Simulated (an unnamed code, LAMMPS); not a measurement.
**An extra electron or hole in glassy 75Sc2O3-25SiO2 (mol %) (72 atoms)**

Does an extra electron or hole in glassy 75Sc2O3-25SiO2 (mol %) (72 atoms) stay spread out, or do the atoms trap it?

Calculated with the unnamed code; Kohn-Sham DFT, PBE, PAW (set soft_1), plane waves.

## Step 1: Set-up

The cell holds 72 atoms: 24 Sc, 4 Si and 44 O. Cell: a = 9.748 Å, b = 9.748 Å, c = 9.748 Å, α = 90.0°, β = 90.0°, γ = 90.0°. 72 atoms (24 Sc, 4 Si, 44 O) placed at random at 3.36 g/cm³, melted at 4000 K for 10 ps at fixed volume with the Morse and Coulomb pair potential with partial charges (Pedone, Malavasi, Menziani, Cormack and Segre, J. Phys. Chem. B 110, 11780 (2006)). Quenched from 4000 K to 300 K at 20 K/ps and fixed volume, held 10 ps at zero pressure.

What the set-up can't give: The quench rate of 20 K/ps is many orders above laboratory rates, so the cell is likely richer in defects and strain than a real sample. The starting topology of bonds comes from the classical model, and needn't be the one that DFT or experiment would give. The Brillouin zone is sampled at Γ only, in a cell whose shortest periodic width is 10 Å.

## Step 2: Single point at the start

A single point comes first, to see the forces before anything moves.

input.yaml

```yaml
crystal:
  lattice:
    - [9.74808, 0.0, 0.0]
    - [0.0, 9.74808, 0.0]
    - [0.0, 0.0, 9.74808]
  atoms:
    - { symbol: Sc, position: [0.66878, 0.38071, 0.20351] }
    - { symbol: Sc, position: [0.45256, 0.98312, 0.96229] }
    - { symbol: Sc, position: [0.65712, 0.25767, 0.90897] }
    - { symbol: Sc, position: [0.49325, 0.24755, 0.45711] }
    - { symbol: Sc, position: [0.0397, 0.31456, 0.18139] }
    - { symbol: Sc, position: [0.3072, 0.39302, 0.89873] }
    - { symbol: Sc, position: [0.18589, 0.77987, 0.4447] }
    - { symbol: Sc, position: [0.79714, 0.31703, 0.57862] }
    - { symbol: Sc, position: [0.17715, 0.39765, 0.51534] }
    - { symbol: Sc, position: [0.78183, 0.68849, 0.63337] }
    - { symbol: Sc, position: [0.24952, 0.03601, 0.63246] }
    - { symbol: Sc, position: [0.45162, 0.89775, 0.34148] }
    - { symbol: Sc, position: [0.49751, 0.59618, 0.61895] }
    - { symbol: Sc, position: [0.98247, 0.56309, 0.34854] }
    - { symbol: Sc, position: [0.86262, 0.54398, 0.96392] }
    - { symbol: Sc, position: [0.03998, 0.95185, 0.20477] }
    - { symbol: Sc, position: [0.60609, 0.97576, 0.67748] }
    - { symbol: Sc, position: [0.37202, 0.5216, 0.26834] }
    - { symbol: Sc, position: [0.54722, 0.64467, 0.92713] }
    - { symbol: Sc, position: [0.72066, 0.04146, 0.25848] }
    - { symbol: Sc, position: [0.23724, 0.70448, 0.07329] }
    - { symbol: Sc, position: [0.31728, 0.19708, 0.13198] }
    - { symbol: Sc, position: [0.10758, 0.59391, 0.75644] }
    - { symbol: Sc, position: [0.01993, 0.24029, 0.79935] }
    - { symbol: Si, position: [0.9155, 0.00586, 0.53612] }
    - { symbol: Si, position: [0.09286, 0.9049, 0.86064] }
    - { symbol: Si, position: [0.66154, 0.68489, 0.34263] }
    - { symbol: Si, position: [0.79087, 0.89256, 0.96158] }
    - { symbol: O, position: [0.15946, 0.44283, 0.29658] }
    - { symbol: O, position: [0.92274, 0.89646, 0.85764] }
    - { symbol: O, position: [0.7549, 0.73786, 0.98914] }
    - { symbol: O, position: [0.12862, 0.05453, 0.80952] }
    - { symbol: O, position: [0.85769, 0.33541, 0.88478] }
    - { symbol: O, position: [0.70161, 0.19168, 0.11834] }
    - { symbol: O, position: [0.12703, 0.88337, 0.01855] }
    - { symbol: O, position: [0.12521, 0.13509, 0.22941] }
    - { symbol: O, position: [0.88097, 0.45294, 0.19065] }
    - { symbol: O, position: [0.32478, 0.7288, 0.27633] }
    - { symbol: O, position: [0.40911, 0.79111, 0.9994] }
    - { symbol: O, position: [0.43885, 0.22039, 0.96109] }
    - { symbol: O, position: [0.37737, 0.49149, 0.4902] }
    - { symbol: O, position: [0.68706, 0.49487, 0.61519] }
    - { symbol: O, position: [0.90259, 0.60078, 0.76422] }
    - { symbol: O, position: [0.68566, 0.30333, 0.3968] }
    - { symbol: O, position: [0.9261, 0.15328, 0.62555] }
    - { symbol: O, position: [0.41725, 0.00342, 0.75077] }
    - { symbol: O, position: [0.88662, 0.02458, 0.37742] }
    - { symbol: O, position: [0.06746, 0.93986, 0.53183] }
    - { symbol: O, position: [0.05126, 0.76396, 0.29066] }
    - { symbol: O, position: [0.15514, 0.38948, 0.73681] }
    - { symbol: O, position: [0.64444, 0.46655, 0.99688] }
    - { symbol: O, position: [0.16908, 0.79093, 0.76921] }
    - { symbol: O, position: [0.58556, 0.56081, 0.26421] }
    - { symbol: O, position: [0.56348, 0.72526, 0.47362] }
    - { symbol: O, position: [0.8014, 0.90921, 0.60103] }
    - { symbol: O, position: [0.41134, 0.02066, 0.1764] }
    - { symbol: O, position: [0.97117, 0.38625, 0.47841] }
    - { symbol: O, position: [0.59887, 0.75395, 0.74163] }
    - { symbol: O, position: [0.15016, 0.27669, 0.00233] }
    - { symbol: O, position: [0.32974, 0.90299, 0.49878] }
    - { symbol: O, position: [0.07864, 0.59448, 0.97625] }
    - { symbol: O, position: [0.43196, 0.31138, 0.25626] }
    - { symbol: O, position: [0.57416, 0.04965, 0.43551] }
    - { symbol: O, position: [0.11512, 0.61131, 0.5442] }
    - { symbol: O, position: [0.29088, 0.21413, 0.53363] }
    - { symbol: O, position: [0.63858, 0.21078, 0.69063] }
    - { symbol: O, position: [0.64294, 0.82545, 0.25727] }
    - { symbol: O, position: [0.86361, 0.9658, 0.10053] }
    - { symbol: O, position: [0.80483, 0.6639, 0.40856] }
    - { symbol: O, position: [0.33012, 0.51994, 0.06205] }
    - { symbol: O, position: [0.41273, 0.54871, 0.79648] }
    - { symbol: O, position: [0.66592, 0.98704, 0.90807] }
kpoints:
  mp_grid: { grid: [1, 1, 1] }
hamiltonian:
  xc: pbe
  pseudopotentials: { kind: paw, paw: { folder: soft_1 } }
scf:
  occupations: { method: fixed }
output:
  forces: true
```

The run is started by

```bash
> dft run input.yaml --threads 4 --pin off --max-ram 8192MiB --backend cpu --events-out ev --progress --plain --runs-dir out
```

Numbers of over 12 decimals in the logs are rounded to 6 here.

The program printed:

```text
[...]
Pseudopotentials: kind: paw
Pseudopotential: Sc, paw, valence charge 11, recommended cutoff 420 eV (normal), soft_1/Sc.paw
Pseudopotential: Si, paw, valence charge 4, recommended cutoff 420 eV (normal), soft_1/Si.paw
Pseudopotential: O, paw, valence charge 6, recommended cutoff 420 eV (normal), soft_1/O.paw
[... 5 lines on functional and potentials left out ...]
Crystal: 72 atoms, lattice volume = 926.312 Å³
Basis set: ecut = 420 eV, 18037 PW (Γ), exchange–correlation on 144×144×144 points (8 copies of the dense FFT grid, shifted against one another)
Bands: 344, of which v1, the nominal top of the filled ones, is band 272 counted from 1 (271 counted from 0)
Symmetry: 1 space group operations
Space group: P1 (ITA 1), of the structure as read, at distance tolerance 9.7e-5 Å
k-points: 1
[... 7 lines on functional and potentials left out ...]
Initial density: superposition of atomic densities (chi_scale 0.1, normalization cell, long waves kept (reshape's long-wave potential 0.82 eV rms))
Initial wavefunctions: pseudopotential atomic-orbital guess
[...]
SCF iter   1: F=—  HF=-78912.981315 eV  |F-HF|=—  |Δ(HF+E_count)|=         —  Δρ=9.47e-2  dr2=2.50e2  ethr=3.10e-3  ⟨swp⟩=4.0  Hψ=1056  notcnv=0  defer=63
preconditioner: auto → Resta (q_TF=auto, 2.497 Å⁻¹)  ε∞=6.6  [insulator: Δε(μ)=0.272 eV  Ē_g=9.677 eV  n_scr=250 (ndim 8)  ℏωp=22.9 eV  f_vac=0.000  ε∞_Penn≈6.6]
[...]
SCF iter  14: F=—  HF=-78892.654262 eV  |F-HF|=—  |Δ(HF+E_count)|=   9.75e-8  Δρ=4.72e-6  dr2=2.19e-7  ethr=4.99e-10  ⟨swp⟩=2.0  Hψ=457  notcnv=0  defer=70
SCF iter  15: F=-78892.654262 eV  HF=-78892.654262 eV  |F-HF|=2.77e-8  |Δ(HF+E_count)|=   1.15e-7  Δρ=3.02e-6  dr2=8.44e-8  ethr=1.84e-11  ⟨swp⟩=4.0  Hψ=1044  notcnv=0
SCF 1 converged in 15 iterations: F = -78892.654262 eV  dr2 = 8.44e-8
[...]
SCF converged after 15 iterations
Free energy (F): -78892.654262 eV
Harris-Foulkes:  -78892.654262 eV  (|F-HF|=2.77e-8)
Internal energy: -78892.654262 eV  (E = F + TS)
E sigma→0 (E₀):  -78892.654262 eV
Fermi energy:    6.870845 eV
--- Per-component energies (eV) ---
[...]
Σ components = -78892.654262   (vs F -78892.654262, Δ=0.00e0)
--- Forces (eV/Å), atoms counted from 1 ---
  atom   1  Sc     0.57176248    -0.65266766     0.37273760
  atom   2  Sc     0.26324190    -0.09961758    -0.47860698
  atom   3  Sc     0.20355566     0.25241228    -0.12145614
  atom   4  Sc    -0.13192477    -0.22924831     0.06224542
[...]
atom  72  O     -1.53621611     0.91550143    -0.68642300
  max |Σ_I F_I| component: 1.16e-4 eV/Å
```

Wall time 17 s (4 threads of Arm Neoverse V1, shared host); peak memory 1.2 GiB.

The r.m.s. force at the start is 0.83 eV/Å.

## Step 3: Relaxation

With the cell held, the atoms are moved downhill towards a nearby minimum.

input.yaml

```yaml
crystal:
  lattice:
    - [9.74808, 0.0, 0.0]
    - [0.0, 9.74808, 0.0]
    - [0.0, 0.0, 9.74808]
  atoms:
    [... the 72 atom lines of step 2 ...]
kpoints:
  mp_grid: { grid: [1, 1, 1] }
hamiltonian:
  xc: pbe
  pseudopotentials: { kind: paw, paw: { folder: soft_1 } }
scf:
  occupations: { method: fixed }
output:
  forces: true
relax:
  f_tol: 0.05
  max_steps: 120
```

The program printed:

```text
[...]
Crystal: 72 atoms, lattice volume = 926.312 Å³
Basis set: ecut = 420 eV, 18037 PW (Γ), exchange–correlation on 144×144×144 points (8 copies of the dense FFT grid, shifted against one another)
Bands: 344, of which v1, the nominal top of the filled ones, is band 272 counted from 1 (271 counted from 0)
Symmetry: 1 space group operations
[...]
k-points: 1
[...]
SCF iter   1: F=—  HF=-78912.981315 eV  |F-HF|=—  |Δ(HF+E_count)|=         —  Δρ=9.47e-2  dr2=2.50e2  ethr=3.10e-3  ⟨swp⟩=4.0  Hψ=1056  notcnv=0  defer=63
[...]
SCF iter  10: F=—  HF=-78892.654281 eV  |F-HF|=—  |Δ(HF+E_count)|=   1.46e-4  Δρ=2.19e-4  dr2=3.95e-4  ethr=1.43e-7  ⟨swp⟩=2.0  Hψ=513  notcnv=0  defer=70
SCF iter  11: F=-78892.654249 eV  HF=-78892.654247 eV  |F-HF|=2.82e-6  |Δ(HF+E_count)|=   3.40e-5  Δρ=5.34e-5  dr2=2.93e-5  ethr=1.15e-8  ⟨swp⟩=3.0  Hψ=1242  notcnv=0
SCF 1 converged in 11 iterations: F = -78892.654249 eV  dr2 = 2.93e-5
[...]
relax step   1: F+E_penalty+E_count = -78892.65424935 eV  Δ(F+E_penalty+E_count) = +0.000e0 eV  max|allowed force component| = 3.150e0 eV/Å  Δτ_max = 0.0000 Å  (11 SCF iters, dr2 threshold 6.25e-5 eV, accepted)
[...]
relax step   2: F+E_penalty+E_count = -78895.39346118 eV  Δ(F+E_penalty+E_count) = -2.739e0 eV  max|allowed force component| = 1.657e0 eV/Å  Δτ_max = 0.1938 Å  (8 SCF iters, dr2 threshold 1.00e-4 eV, accepted)
[...]
relax step   3: F+E_penalty+E_count = -78896.51206216 eV  Δ(F+E_penalty+E_count) = -1.119e0 eV  max|allowed force component| = 4.541e-1 eV/Å  Δτ_max = 0.2000 Å  (7 SCF iters, dr2 threshold 1.00e-4 eV, accepted)
relax step   4: F+E_penalty+E_count = -78896.64794715 eV  Δ(F+E_penalty+E_count) = -1.359e-1 eV  max|allowed force component| = 2.833e-1 eV/Å  Δτ_max = 0.2000 Å  (7 SCF iters, dr2 threshold 1.55e-5 eV, accepted)
relax step   5: F+E_penalty+E_count = -78896.64498214 eV  Δ(F+E_penalty+E_count) = +2.965e-3 eV  max|allowed force component| = 1.751e-1 eV/Å  Δτ_max = 0.2000 Å  (7 SCF iters, dr2 threshold 6.03e-6 eV, rejected (line search))
relax step   6: F+E_penalty+E_count = -78896.67745226 eV  Δ(F+E_penalty+E_count) = -2.951e-2 eV  max|allowed force component| = 7.809e-2 eV/Å  Δτ_max = 0.0365 Å  (9 SCF iters, accepted)
[...]
relax step   7: F+E_penalty+E_count = -78896.67872214 eV  Δ(F+E_penalty+E_count) = -1.270e-3 eV  max|allowed force component| = 1.772e-2 eV/Å  Δτ_max = 0.0249 Å  (8 SCF iters, accepted)
SCF converged after 8 iterations
Free energy (F): -78896.678722 eV
[...]
Internal energy: -78896.678722 eV  (E = F + TS)
E sigma→0 (E₀):  -78896.678722 eV
Fermi energy:    6.604769 eV
[...]
Σ components = -78896.678722   (vs F -78896.678722, Δ=0.00e0)
--- Forces (eV/Å), atoms counted from 1 ---
  atom   1  Sc    -0.00351052    -0.00227863     0.00052442
  atom   2  Sc     0.00209222    -0.00393291     0.01022740
  atom   3  Sc    -0.00408140     0.00114484     0.00708812
  atom   4  Sc    -0.00031172     0.00677584    -0.01220242
[...]
atom  72  O     -0.00325942    -0.00070892    -0.00033090
  max |Σ_I F_I| component: 1.12e-4 eV/Å
--- Relaxed structure (7 steps of the walk, 6 accepted, 0 SCFs on fresh bases) ---
  F+E_penalty+E_count = -78896.67872214 eV   max|allowed force component| = 1.772e-2 eV/Å
  atoms:
    - { symbol: Sc, position: [0.679460, 0.385801, 0.202912] }
    - { symbol: Sc, position: [0.458261, 0.979045, 0.948354] }
    - { symbol: Sc, position: [0.662694, 0.261338, 0.911780] }
    - { symbol: Sc, position: [0.483460, 0.256990, 0.465296] }
[...]
- { symbol: O, position: [0.663186, 0.983815, 0.905165] }
```

Elapsed: 66 s, on 4 threads; peak memory 1.2 GiB.

The relaxation converged after 7 steps, 4.02 eV below its start, with a largest force component of 0.018 eV/Å.

## Step 4: Single point at the relaxed geometry

One more single point at the end of the walk gives the fuller output and checks the residual forces.

input.yaml

```yaml
crystal:
  lattice:
    - [9.74808, 0.0, 0.0]
    - [0.0, 9.74808, 0.0]
    - [0.0, 0.0, 9.74808]
  atoms:
    - { symbol: Sc, position: [0.67946, 0.3858, 0.20291] }
    - { symbol: Sc, position: [0.45826, 0.97905, 0.94835] }
    - { symbol: Sc, position: [0.66269, 0.26134, 0.91178] }
    - { symbol: Sc, position: [0.48346, 0.25699, 0.4653] }
    - { symbol: Sc, position: [0.04918, 0.31509, 0.17723] }
    - { symbol: Sc, position: [0.31238, 0.39117, 0.91049] }
    [... 60 atom lines left out ...]
    - { symbol: O, position: [0.64585, 0.84801, 0.26128] }
    - { symbol: O, position: [0.84338, 0.96742, 0.11255] }
    - { symbol: O, position: [0.81019, 0.66824, 0.41168] }
    - { symbol: O, position: [0.35333, 0.52376, 0.06766] }
    - { symbol: O, position: [0.40787, 0.53184, 0.79627] }
    - { symbol: O, position: [0.66319, 0.98382, 0.90516] }
kpoints:
  mp_grid: { grid: [1, 1, 1] }
hamiltonian:
  xc: pbe
  pseudopotentials: { kind: paw, paw: { folder: soft_1 } }
scf:
  occupations: { method: fixed }
output:
  forces: true
  stress: true
  populations: true
  dos:
    method: { smearing: { sigma: 0.1 } }
    de: 0.1
    projected: { site_lists: { O: [O], Sc: [Sc], Si: [Si] } }
  eigenvalues: true
  write_density: true
  write_potential: true
  volumetric_format: npy
```

The program printed:

```text
[...]
Crystal: 72 atoms, lattice volume = 926.312 Å³
Basis set: ecut = 420 eV, 18037 PW (Γ), exchange–correlation on 144×144×144 points (8 copies of the dense FFT grid, shifted against one another)
Bands: 344, of which v1, the nominal top of the filled ones, is band 272 counted from 1 (271 counted from 0)
Symmetry: 1 space group operations
[...]
k-points: 1
[...]
SCF iter   1: F=—  HF=-78916.240329 eV  |F-HF|=—  |Δ(HF+E_count)|=         —  Δρ=8.37e-2  dr2=1.94e2  ethr=3.10e-3  ⟨swp⟩=4.0  Hψ=1108  notcnv=0  defer=67
[...]
SCF iter  15: F=-78896.678717 eV  HF=-78896.678717 eV  |F-HF|=3.52e-8  |Δ(HF+E_count)|=   1.10e-7  Δρ=2.98e-6  dr2=8.63e-8  ethr=1.84e-11  ⟨swp⟩=22.0  Hψ=3054  notcnv=0
SCF 1 converged in 15 iterations: F = -78896.678717 eV  dr2 = 8.63e-8
[...]
SCF converged after 15 iterations
Free energy (F): -78896.678717 eV
[...]
Internal energy: -78896.678717 eV  (E = F + TS)
E sigma→0 (E₀):  -78896.678717 eV
Fermi energy:    6.604963 eV
[...]
--- Forces (eV/Å), atoms counted from 1 ---
  atom   1  Sc    -0.00323655    -0.00253354     0.00093431
  atom   2  Sc     0.00219467    -0.00461325     0.01107238
  atom   3  Sc    -0.00341649     0.00064398     0.00694598
  atom   4  Sc    -0.00027085     0.00665538    -0.01283082
  atom   5  Sc    -0.00532709     0.00445482     0.00920304
  atom   6  Sc    -0.00138245     0.00183698     0.00267559
  atom   7  Sc    -0.00004158     0.00088140    -0.00198215
  atom   8  Sc    -0.00424820     0.00481231    -0.00624283
  atom   9  Sc     0.00303023     0.00243271    -0.00821098
  atom  10  Sc    -0.01313946     0.00387178    -0.00440533
  atom  11  Sc     0.00015321    -0.00611724    -0.00424033
  atom  12  Sc     0.00385434    -0.00676463    -0.00688489
  atom  13  Sc     0.00684023     0.00145977    -0.01618857
  atom  14  Sc    -0.00018522     0.00175915     0.00055650
[...]
atom  71  O     -0.00163698     0.00448764    -0.00306932
  atom  72  O     -0.00412730    -0.00102699    -0.00005708
  max |Σ_I F_I| component: 9.73e-5 eV/Å
--- Stress (GPa, compression-positive) ---
        0.037559      -1.005782      -0.628227
       -1.005781      -1.361221       0.550290
       -0.628225       0.550292      -2.214032
  P = ⅓ Tr σ = -1.1792 GPa (-11.792 kbar)
--- Band table (eV) ---
[...]
--- Löwdin populations: 72 sites ---
  site symbol       q [e]
     0     Sc      9.8544
     1     Sc      9.8224
     2     Sc      9.7865
[...]
71      O      6.7486
  spilling = 0.004604 (of n_electrons = 544.000000)
```

Run time: 25 s. Hardware: 4 threads; peak memory 1.2 GiB.

The run gave:

* free energy: -78896.6787 eV
* free energy per atom: -1095.7872 eV/atom
* SCF cycles: 15
* pressure: -1.179 GPa
* r.m.s. force component: 0.00526 eV/Å
* longest force: 0.01999 eV/Å
* Fermi energy: 6.605 eV
* gap (highest filled to lowest empty level): 3.85 eV
* spilling of the projection: 0.004604

Löwdin charges by element and coordination (they lack the spilled electrons, 0.035 e an atom on average):

```tsv
element	coordination	atoms	mean charge (e)	spread	least	most
O	all	44	-0.718	0.0399	-0.787	-0.615
O	2	1	-0.764	0	-0.764	-0.764
O	3	26	-0.712	0.0469	-0.787	-0.615
O	4	17	-0.723	0.0234	-0.771	-0.687
Sc	all	24	1.16	0.0401	1.05	1.22
Sc	4	1	1.13	0	1.13	1.13
Sc	5	10	1.14	0.0424	1.05	1.20
Sc	6	13	1.18	0.0303	1.13	1.22
Si	all	4	1.56	0.0154	1.55	1.59
```

States in the cell by windows of 1 eV, zero at the Fermi level; the larger projections on atomic orbitals stand beside the total:

```tsv
from (eV)	to (eV)	total	O p	Sc d
-10	-8	0.0	0.0	0.0
-8	-7	2.0	1.3	0.0
-7	-6	2.9	1.8	0.2
-6	-5	3.1	2.0	0.2
-5	-4	16.3	12.1	1.3
-4	-3	28.9	21.9	4.1
-3	-2	76.8	60.7	12.5
-2	-1	70.8	59.7	8.7
-1	0	59.9	54.5	4.0
0	1	3.2	3.0	0.1
1	3	0.0	0.0	0.0
3	4	3.1	0.2	2.7
4	5	50.6	3.5	43.9
```

With fixed occupations the program's Fermi level is the highest filled level; weight inside the gap is the broadening of levels at its edges.

Between -26 and -10 eV lie 150 more states.

The stored curve holds about 414 of the 544 electrons; the rest, give or take the few that broadening carries across the Fermi level, lie in deeper levels below its range.

The levels nearest the highest filled one (over half full), pooled over k-points and spins:

```tsv
level less the highest filled one (eV)	occupation
-0.282	2
-0.232	2
-0.115	2
-0.0975	2
-0.0646	2
0	2
3.85	0
3.98	0
4.00	0
4.07	0
4.19	0
4.20	0
```

Valence density in the ac plane at fractional y = 0.897, with atoms of Sc and Si and O within 0.2 Å of it. It is the smooth field of the valence electrons, not physical close to the nuclei.

Values in e/Å³, 13 rows by 16 columns, each cell a mean:
```
0.4 0.8 1.1 0.3 0.1 0.1 0.4 0.8 0.3 0.2 0.4 0.5 0.2 0.4 1.0 0.7
0.7 0.2 0.3 0.2 0.0 0.1 0.1 0.2 0.1 0.2 0.4 0.4 0.2 0.9 5.2 4.0
0.3 0.3 0.5 0.3 0.1 0.1 0.2 0.2 0.1 0.1 0.1 0.1 0.1 0.3 1.7 1.3
0.1 0.1 0.2 0.2 0.1 0.1 0.2 0.2 0.1 0.1 0.1 0.1 0.2 0.2 0.1 0.1
0.2 0.2 0.1 0.1 0.1 0.1 0.1 0.1 0.1 0.1 0.1 0.5 2.9 2.1 0.3 0.1
1.4 2.3 0.5 0.2 0.9 1.8 0.5 0.1 0.0 0.1 0.1 0.6 3.5 2.6 0.4 0.3
1.1 1.9 0.5 0.3 2.5 6.0 1.5 0.2 0.1 0.1 0.0 0.1 0.3 0.3 0.1 0.2
0.1 0.2 0.1 0.1 0.5 1.1 1.2 1.8 0.5 0.1 0.1 0.0 0.0 0.0 0.1 0.1
0.1 0.1 0.1 0.0 0.1 0.3 3.8 7.1 2.0 0.4 0.7 0.3 0.1 0.0 0.1 0.1
1.7 0.5 0.1 0.0 0.0 0.1 0.9 1.8 0.5 0.9 2.4 0.9 0.1 0.1 0.1 0.6
1.9 0.6 0.1 0.0 0.0 0.1 0.1 0.2 0.1 0.3 0.5 0.3 0.2 0.4 0.3 0.7
0.3 1.1 1.8 0.4 0.1 0.1 0.1 0.1 0.0 0.0 0.0 0.1 0.4 1.1 0.6 0.2
0.3 3.1 5.9 1.1 0.1 0.1 0.2 0.3 0.1 0.0 0.1 0.2 0.3 0.5 0.3 0.1
```
Columns run along a (9.7 Å), rows up along c (9.7 Å). Atoms in or near the plane, at fractional coordinates: Sc at (0.45, 0.34), Si at (0.09, 0.88), Si at (0.79, 0.97), O at (0.92, 0.86), O at (0.13, 0.04), O at (0.79, 0.60), O at (0.33, 0.50).

Electrostatic potential energy in the ac plane at fractional y = 0.897, with atoms of Sc and Si and O within 0.2 Å of it. With pseudopotentials it is smooth inside the atoms' cores, unlike the true potential.

Ten even steps from '0' (-30 eV) to '9' (13 eV), each cell a mean:
```
875358999975457899731722789
610148999875457899851103447
315227999987678999986453001
412137999999889999998884001
742368999999999999999998547
988889999999999999999999999
999999999999999888899999999
999999889999998877898789999
999998888999998777884127999
977898888999998888882005889
611599873379999989996237888
721588830029999999999998888
977888840038889999999999999
999888886565567999999999999
999888898740015899999999999
888888998610003799999999998
667889998730004774699999987
235789999863247851389999874
004789999988788975699999862
225899999999999999999999874
667899999999999999999977887
886348999999999999998867898
982004999999889999875347899
982005999987678899840103799
```
Columns run along a (9.7 Å; values clipped at the 3rd and 97th percentile), rows up along c (9.7 Å). Atoms in or near the plane, at fractional coordinates: Sc at (0.45, 0.34), Si at (0.09, 0.88), Si at (0.79, 0.97), O at (0.92, 0.86), O at (0.13, 0.04), O at (0.79, 0.60), O at (0.33, 0.50).

Between filled and empty levels lie 3.85 eV (at Γ alone); a semilocal functional tends to put such gaps too low. In a disordered cell it changes from sample to sample, and tail or defect levels can set it. Mean Löwdin charges: O -0.72, Sc +1.16, Si +1.56 e (they miss 0.46 % of the electrons, so they add up to more than the cell's charge). The largest share in the top eV of filled states is O p (92 % of the projected weight), and in the lowest eV of empty states Sc d (88 % of the projected weight).

(Part 1 of 4 ends here.)

[Logs are printed without paths, hosts, clocks, repeated set-up lines and the standing remarks that a program may print on its own settings, such as how far it seeks lower states.]

[Hosts, paths, dates, database ids (printed as entryN), source tags and the programs' standing remarks are cut or masked in the printed files.]
